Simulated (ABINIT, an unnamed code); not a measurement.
# TePb (Fm-3m): elastic constants by linear response, part 3 of 3

How stiff is TePb (Fm-3m), and how do its ions respond?

ABINIT 10.8.3; DFT LDA, scalar-relativistic, plane waves, PseudoDojo norm-conserving pseudopotentials.

So far. Step 6 (Zone-centre response): The acoustic modes at Γ come out as far as 0.4 cm⁻¹ from zero, where they should vanish, a small numerical error; the Born charges miss their sum rule by 0.11 e, too much: mesh or cutoff is short for the field response. Step 7 (Modes with the sum rule): Before neutrality was imposed the Born charges missed it by 0.11 e, so ε₀, the LO modes and the intensities above are not converged in mesh or cutoff.

## Step 8: Finite strains in the unnamed code

Finite strains of the cell give the same constants by another road.

This step: DFT LDA, scalar-relativistic, plane waves, norm-conserving pseudopotentials of its library (PseudoDojo's, some remade) (unnamed code).

File input.yaml:

```yaml
crystal:
  lattice:
    - [0.0, 3.190964088, 3.190964088]
    - [3.190964088, 0.0, 3.190964088]
    - [3.190964088, 3.190964088, 0.0]
  atoms:
    - { symbol: Te, position: [0.5, 0.5, 0.5] }
    - { symbol: Pb, position: [0.0, 0.0, 0.0] }
kpoints:
  mp_grid: { grid: [8, 8, 8] }
hamiltonian:
  xc: lda
  pseudopotentials: { kind: nc, accuracy: standard }
scf:
  occupations: { method: fixed }
output:
  forces: true
  stress: true
  eigenvalues: true
basis:
  ecutwfc: 1142.878
elastic:
  mode: relaxed_ion
```

Started as:

```console
dft run input.yaml --threads 4 --pin off --max-ram 8192MiB --backend cpu --events-out ev --progress --plain --runs-dir out
```

What it wrote:

```text
Engine: dft, aarch64-unknown-linux-gnu
Pseudopotentials: kind: nc
Pseudopotential: Te, nc, valence charge 16, recommended cutoff 1120 eV (normal), Te.nc.paw (PseudoDojo's, or run here from an input of PseudoDojo's; its table is named by hamiltonian.pseudopotentials.accuracy)
Pseudopotential: Pb, nc, valence charge 14, recommended cutoff 761.918815 eV (normal), Pb.nc.paw (PseudoDojo's, or run here from an input of PseudoDojo's; its table is named by hamiltonian.pseudopotentials.accuracy)
Functional definition: SPW92
  exchange = slater_x
  correlation = pw_c
Crystal: 2 atoms, lattice volume = 64.982 Å³
Basis set: ecut = 1142.878 eV, 5769 PW (Γ)
Bands: 19, of which v1, the nominal top of the filled ones, is band 15 counted from 1 (14 counted from 0)
Symmetry: 48 space group operations
Space group: Fm-3m (ITA 225), of the structure as read, at distance tolerance 4.0e-5 Å
k-points: 29 of 512
Non-local potential: Te, projectors of the file, l = 0: 3, l = 1: 2, l = 2: 2, l = 3: 2
Non-local potential: Pb, projectors of the file, l = 0: 2, l = 1: 2, l = 2: 2
Initial density: superposition of atomic densities (chi_scale 0.1, normalization cell, long waves kept (reshape's long-wave potential 0.00 eV rms))
Initial wavefunctions: pseudopotential atomic-orbital guess
Functional: x = slater, c = lda
SCF iter   1: F=—  HF=-4758.218407 eV  |F-HF|=—  |Δ(HF+E_count)|=         —  Δρ=2.37e-2  dr2=1.04e0  ethr=3.10e-3  ⟨swp⟩=5.0  Hψ=2238  notcnv=0  defer=52
preconditioner: auto → none  [insulator: Δε(μ)=0.792 eV  Ē_g=14.318 eV  n_scr=14 (ndim 8)  ℏωp=20.6 eV  f_vac=0.000  ε∞_Penn≈3.1]
SCF iter   2: F=—  HF=-4757.876649 eV  |F-HF|=—  |Δ(HF+E_count)|=   3.42e-1  Δρ=8.09e-3  dr2=6.70e-2  ethr=3.10e-3  ⟨swp⟩=3.1  Hψ=1069  notcnv=0  defer=44
SCF iter   3: F=—  HF=-4757.857935 eV  |F-HF|=—  |Δ(HF+E_count)|=   1.87e-2  Δρ=3.30e-3  dr2=5.24e-3  ethr=2.23e-4  ⟨swp⟩=2.9  Hψ=925  notcnv=0  defer=50
SCF iter   4: F=—  HF=-4757.857710 eV  |F-HF|=—  |Δ(HF+E_count)|=   2.26e-4  Δρ=1.06e-3  dr2=4.36e-4  ethr=1.75e-5  ⟨swp⟩=2.7  Hψ=993  notcnv=0  defer=49
SCF iter   5: F=—  HF=-4757.857534 eV  |F-HF|=—  |Δ(HF+E_count)|=   1.75e-4  Δρ=3.72e-4  dr2=4.16e-5  ethr=1.45e-6  ⟨swp⟩=2.0  Hψ=754  notcnv=0  defer=48
SCF iter   6: F=—  HF=-4757.857513 eV  |F-HF|=—  |Δ(HF+E_count)|=   2.06e-5  Δρ=2.46e-4  dr2=1.99e-5  ethr=1.39e-7  ⟨swp⟩=2.2  Hψ=952  notcnv=0  defer=46
SCF iter   7: F=—  HF=-4757.857523 eV  |F-HF|=—  |Δ(HF+E_count)|=   9.64e-6  Δρ=8.07e-5  dr2=2.13e-6  ethr=6.62e-8  ⟨swp⟩=3.0  Hψ=992  notcnv=0  defer=45
SCF iter   8: F=—  HF=-4757.857457 eV  |F-HF|=—  |Δ(HF+E_count)|=   6.62e-5  Δρ=1.43e-5  dr2=6.89e-8  ethr=7.11e-9  ⟨swp⟩=2.3  Hψ=890  notcnv=0  defer=44
SCF iter   9: F=—  HF=-4757.857457 eV  |F-HF|=—  |Δ(HF+E_count)|=   3.71e-8  Δρ=1.46e-6  dr2=7.72e-10  ethr=2.30e-10  ⟨swp⟩=2.0  Hψ=922  notcnv=0  defer=44
SCF iter  10: F=—  HF=-4757.857457 eV  |F-HF|=—  |Δ(HF+E_count)|=  4.97e-10  Δρ=7.19e-8  dr2=1.31e-12  ethr=2.57e-12  ⟨swp⟩=2.1  Hψ=975  notcnv=0  defer=44
[...]
SCF 1 converged in 11 iterations: F = -4757.857457 eV  dr2 = 1.89e-14
Crystal: 2 atoms, lattice volume = 64.722 Å³
Basis set: ecut = 1142.878 eV, 5753 PW (Γ)
Symmetry: 16 space group operations
k-points: 59 of 512
Initial density: handed on by an earlier stage of this run
Initial wavefunctions: those handed on with the density
[...]
preconditioner: auto → none  [insulator: Δε(μ)=0.572 eV  Ē_g=14.773 eV  n_scr=14 (ndim 8)  ℏωp=20.6 eV  f_vac=0.009  ε∞_Penn≈3.0]
[...]
SCF 2 converged in 8 iterations: F = -4757.857113 eV  dr2 = 2.56e-15
Crystal: 2 atoms, lattice volume = 65.242 Å³
[...]
preconditioner: auto → none  [insulator: Δε(μ)=0.589 eV  Ē_g=14.746 eV  n_scr=14 (ndim 8)  ℏωp=20.6 eV  f_vac=0.010  ε∞_Penn≈2.9]
[...]
SCF 3 converged in 6 iterations: F = -4757.856915 eV  dr2 = 5.98e-15
Crystal: 2 atoms, lattice volume = 65.112 Å³
[...]
preconditioner: auto → none  [insulator: Δε(μ)=0.586 eV  Ē_g=14.754 eV  n_scr=14 (ndim 8)  ℏωp=20.6 eV  f_vac=0.009  ε∞_Penn≈2.9]
[...]
SCF 4 converged in 3 iterations: F = -4757.857294 eV  dr2 = 1.92e-14
Crystal: 2 atoms, lattice volume = 64.852 Å³
[...]
preconditioner: auto → none  [insulator: Δε(μ)=0.577 eV  Ē_g=14.768 eV  n_scr=14 (ndim 8)  ℏωp=20.6 eV  f_vac=0.009  ε∞_Penn≈2.9]
[...]
SCF 5 converged in 3 iterations: F = -4757.857398 eV  dr2 = 1.44e-14
Symmetry: 8 space group operations
k-points: 95 of 512
[...]
preconditioner: auto → none  [insulator: Δε(μ)=0.561 eV  Ē_g=14.759 eV  n_scr=14 (ndim 8)  ℏωp=20.6 eV  f_vac=0.009  ε∞_Penn≈2.9]
[...]
SCF iter   7: F=-4757.857405 eV  HF=-4757.857405 eV  |F-HF|=9.09e-13  |Δ(HF+E_count)|=    0.00e0  Δρ=2.45e-8  dr2=8.71e-14  ethr=1.00e-12  ⟨swp⟩=6.0  Hψ=7992  notcnv=0
SCF 6 converged in 7 iterations: F = -4757.857405 eV  dr2 = 8.71e-14
iter 1 solved again at ethr=3.26e-12 eV; its pass at ethr=3.10e-3 eV (dr2=9.77e-10 eV) is discarded
SCF iter   1: F=—  HF=-4757.857405 eV  |F-HF|=—  |Δ(HF+E_count)|=         —  Δρ=4.87e-7  dr2=6.88e-11  ethr=3.26e-12  ⟨swp⟩=3.3  Hψ=10277  notcnv=0  defer=105
SCF iter   2: F=—  HF=-4757.857405 eV  |F-HF|=—  |Δ(HF+E_count)|=  9.09e-12  Δρ=2.37e-7  dr2=1.44e-11  ethr=2.29e-13 (applied; sched 1.00e-12)  ⟨swp⟩=1.6  Hψ=1912  notcnv=0  defer=105
SCF iter   3: F=—  HF=-4757.857405 eV  |F-HF|=—  |Δ(HF+E_count)|=  6.37e-12  Δρ=3.22e-8  dr2=1.14e-12  ethr=4.78e-14 (applied; sched 1.00e-12)  ⟨swp⟩=2.0  Hψ=2171  notcnv=0  defer=105
SCF iter   4: F=-4757.857405 eV  HF=-4757.857405 eV  |F-HF|=1.82e-12  |Δ(HF+E_count)|=  2.73e-12  Δρ=1.01e-8  dr2=3.70e-14  ethr=1.00e-12  ⟨swp⟩=4.1  Hψ=8095  notcnv=0
SCF 7 converged in 4 iterations: F = -4757.857405 eV  dr2 = 3.70e-14
SCF iter   1: F=—  HF=-4757.857444 eV  |F-HF|=—  |Δ(HF+E_count)|=         —  Δρ=1.05e-7  dr2=2.61e-13  ethr=1.00e-12  ⟨swp⟩=7.0  Hψ=9940  notcnv=0  defer=105
preconditioner: auto → none  [insulator: Δε(μ)=0.571 eV  Ē_g=14.760 eV  n_scr=14 (ndim 8)  ℏωp=20.6 eV  f_vac=0.009  ε∞_Penn≈2.9]
SCF iter   2: F=-4757.857444 eV  HF=-4757.857444 eV  |F-HF|=3.64e-12  |Δ(HF+E_count)|=  1.82e-12  Δρ=5.24e-8  dr2=6.44e-14  ethr=1.00e-12  ⟨swp⟩=3.8  Hψ=10003  notcnv=0
SCF 8 converged in 2 iterations: F = -4757.857444 eV  dr2 = 6.44e-14
SCF iter   1: F=—  HF=-4757.857444 eV  |F-HF|=—  |Δ(HF+E_count)|=         —  Δρ=1.04e-7  dr2=2.63e-13  ethr=1.00e-12  ⟨swp⟩=7.9  Hψ=11387  notcnv=0  defer=122
SCF iter   2: F=-4757.857444 eV  HF=-4757.857444 eV  |F-HF|=9.09e-13  |Δ(HF+E_count)|=    0.00e0  Δρ=5.20e-8  dr2=6.21e-14  ethr=1.00e-12  ⟨swp⟩=3.8  Hψ=9717  notcnv=0
SCF 9 converged in 2 iterations: F = -4757.857444 eV  dr2 = 6.21e-14
SCF converged after 11 iterations
Free energy (F): -4757.857457 eV
Harris-Foulkes:  -4757.857457 eV  (|F-HF|=1.82e-12)
Internal energy: -4757.857457 eV  (E = F + TS)
E sigma→0 (E₀):  -4757.857457 eV
Fermi energy:    9.301858 eV
--- Per-component energies (eV) ---
  E_band       = -300.185691
  E_kinetic    = 2481.658944
  E_local      = -3073.966427  (includes V_loc(G=0)·N_el)
  E_nonlocal   = -1172.420221
  E_hartree    = 1091.502486
  E_xc         = -1195.918494
  E_vxc        = -718.462957  (∫ρ·V_xc dr)
  E_ewald      = -2888.713745
  E_smearing   = -0.000000  (= −TS)
  E_closure    = 0.000000  (closes the sum)
  Σ components = -4757.857457   (vs F -4757.857457, Δ=0.00e0)
--- Forces (eV/Å), atoms counted from 1 ---
  atom   1  Te     0.00000000    -0.00000000     0.00000000
  atom   2  Pb    -0.00000000    -0.00000000     0.00000000
  max |Σ_I F_I| component: 2.98e-28 eV/Å
--- Stress (GPa, compression-positive) ---
       -0.065911       0.000000      -0.000000
        0.000000      -0.065911      -0.000000
       -0.000000      -0.000000      -0.065911
  P = ⅓ Tr σ = -0.0659 GPa (-0.659 kbar)
--- Band table (eV; the first three rows and the last of 29) ---
  k-point 0: bands = [... 11 lower, 3.6546, 7.8441, 7.8441, 7.8441, 13.3508, 13.3508, 13.3508, 15.0866]
  k-point 1: bands = [... 11 lower, 3.1788, 7.8865, 7.8865, 8.1132, 12.5519, 12.7378, 12.7378, 14.8815]
  k-point 2: bands = [... 11 lower, 2.1273, 8.0189, 8.0189, 8.5932, 11.3419, 11.6752, 11.6752, 15.1964]
  k-point 28: bands = [... 11 lower, 1.0896, 5.2645, 5.2645, 8.9166, 10.8657, 14.5250, 14.5250, 16.1982]
--- Elastic constants: 2 strain directions × 4 members + reference (group order 48) ---
  dense FFT box of the reference and of every strained cell: 50×50×50
  strains applied: 11, 23; error gains: componentwise 1.00 (the most a stress slope's error grows in a printed constant), spectral 1.73 (1 for all six strains in a standard setting)
  C = ∂σ_k/∂η_j (tension-positive GPa; Voigt order 11 22 33 23 13 12):
       136.423      4.665      4.665      0.000     -0.000     -0.000
         4.665    136.423      4.665      0.000     -0.000      0.000
         4.665      4.665    136.423      0.000      0.000      0.000
        -0.000     -0.000     -0.000     15.823     -0.000     -0.000
         0.000     -0.000      0.000      0.000     15.823      0.000
        -0.000      0.000     -0.000      0.000     -0.000     15.823
  reference stress σ⁰ (GPa):      0.066      0.066      0.066      0.000      0.000     -0.000
  C* (energy form; C + prestress term) asymmetry max|C*_kj − C*_jk| = 2.665e-15 GPa — a small one proves nothing (zero by symmetry where the batch's group is 432, −43m or m−3m); a large one is finite-difference/SCF noise where every solve meets its electron count
  moduli (Voigt/Reuss/Hill, GPa): K = 48.58/48.58/48.58   G = 35.85/22.73/29.29   E = 73.16   ν = 0.249
  mechanically stable: yes (min eigenvalue of sym C = 15.82 GPa)
  strain η (Voigt 11):  stress-route row diagonal C_11 = 136.42 GPa, energy-path curvature d²(F+E_count+ΔE)/dδ²/Ω₀ = 136.43 GPa
    cells at ±δ against ±2δ: C11 136.43 and 136.47 GPa, apart by 0.03 % of the column's largest entry
         δ    σ_11 (GPa)             F (eV)   n_scf  n_hpsi   n_pw
    -4.000e-3      -0.4941       -4757.8571126       8   21616   5753   relax 0 steps, max|allowed force component| 3.28e-28 eV/Å
    -2.000e-3      -0.2105       -4757.8573981       3   15085   5769   relax 0 steps, max|allowed force component| 7.07e-28 eV/Å
     2.000e-3       0.3353       -4757.8572938       3   14745   5769   relax 0 steps, max|allowed force component| 1.06e-28 eV/Å
     4.000e-3       0.5977       -4757.8569148       6   17661   5769   relax 0 steps, max|allowed force component| 9.98e-29 eV/Å
  strain η (Voigt 23):  stress-route row diagonal C_44 = 15.82 GPa, energy-path curvature d²(F+E_count+ΔE)/dδ²/Ω₀ = 15.79 GPa
    cells at ±δ against ±2δ: C44 15.82 and 15.82 GPa, apart by 0.01 % of the column's largest entry
         δ    σ_23 (GPa)             F (eV)   n_scf  n_hpsi   n_pw
    -4.000e-3      -0.0633       -4757.8574055       7   31474   5769   relax 0 steps, max|allowed force component| 2.02e-28 eV/Å
    -2.000e-3      -0.0316       -4757.8574441       2   23004   5769   relax 0 steps, max|allowed force component| 1.98e-27 eV/Å
     2.000e-3       0.0316       -4757.8574441       2   21843   5769   relax 0 steps, max|allowed force component| 1.99e-28 eV/Å
     4.000e-3       0.0633       -4757.8574055       4   24355   5769   relax 0 steps, max|allowed force component| 1.99e-28 eV/Å
```

Elapsed: 32 s, on 4 threads of Arm Neoverse V2, shared host; peak memory 0.76 GiB.

Numbers from this step:

```
pressure          : -0.06591 GPa
gap on the k-mesh : 0.5815 eV
```

The Voigt bulk modulus by finite strains is 48.58 GPa.

## Step 9: Side by side

The two runs side by side. Further quantities:

```
 quantity  ABINIT  unnamed
C11 (GPa)   132.5   136.4
C12 (GPa)    7.52    4.67
C13 (GPa)    7.52    4.67
C22 (GPa)   132.5   136.4
C23 (GPa)    7.52    4.67
C33 (GPa)   132.5   136.4
C44 (GPa)   14.81   15.82
C55 (GPa)   14.81   15.82
C66 (GPa)   14.81   15.82
```

## Step 10: Outcome

```
space group after relaxation                                                            : Fm-3m
volume per atom                                                                         : 32.5 Å³
highest optical zone-centre mode (no LO-TO term)                                        : 47.6 cm⁻¹
highest mode moved by the LO-TO term (probably not converged in the k mesh)             : 110.3 cm⁻¹
mean high-frequency dielectric constant (probably not converged in the k mesh)          : 31.0
largest Born charge in size (third of the trace) (probably not converged in the k mesh) : 5.71 e
mean static dielectric constant (probably not converged in the k mesh)                  : 166.2
C11, C33, C44, C12 (relaxed ions)                                                       : 132.5, 132.5, 14.81, 7.52 GPa
imaginary optical modes at the zone centre (no q mesh in this session)                  : none
```

What this shows: TePb (Fm-3m) has a bulk modulus of 49.17 GPa (Voigt mean, relaxed ions). With an inversion centre the piezoelectric tensor vanishes by symmetry. At the LDA level the optical modes of TePb (Fm-3m) at the zone centre (no LO-TO term) lie at 48 cm⁻¹. Along the directions run, the highest mode that the macroscopic field moves lies at 110 cm⁻¹. Lattice motion raises the mean dielectric constant from 30.97 to 166.2. The Born charges miss their sum rule by 0.11 e, a sign that the k mesh or the cutoff is short for the field response. Clamped and relaxed constants agree within 0.5 GPa. Strain response and finite strains agree within 3.0 % of the largest constant. ε∞, the Born charges and what follows from them are probably not converged in the k mesh. The Lyddane-Sachs-Teller relation holds: (ωLO/ωTO)² is 5.37 and ε₀/ε∞ is 5.37. These are harmonic frequencies at zero temperature: anharmonic shifts and linewidths and thermal expansion are left out. Spin-orbit coupling is left out, which can matter for the heavy elements here.

Comparison with the measured values:

| quantity | measured | LDA PseudoDojo norm-conserving, ABINIT |
| --- | --- | --- |
| lattice constant a (Å) | 6.4397 | 6.382 (-0.9 %) |
| infrared mode, TO at Gamma (cm⁻¹) | 32 | 48 (+48.8 %) |

Measured values from arxiv:1709.02863 (2017) and arxiv:0808.3152 (2008).

Verdict: The lattice constant a is off by -0.9 %: fair agreement. The infrared mode is off by +48.8 %: a clear miss. The grades are ours: good and fair within 0.7 and 1.5 % for the lattice constant a and 3 and 7 % for the infrared mode. For lattice constants and infrared mode the calculation has a static lattice, without zero-point motion or thermal expansion (measured at up to 300 K). Limits of convergence are named above.

[Host names and launcher messages were left out of these logs when they were recorded.]

[Logs are printed without paths, hosts, clocks, repeated set-up lines and the standing remarks that a program may print on its own settings, such as how far it seeks lower states.]

[Hosts, paths, dates, database ids (printed as entryN), source tags and the programs' standing remarks are cut or masked in the printed files.]
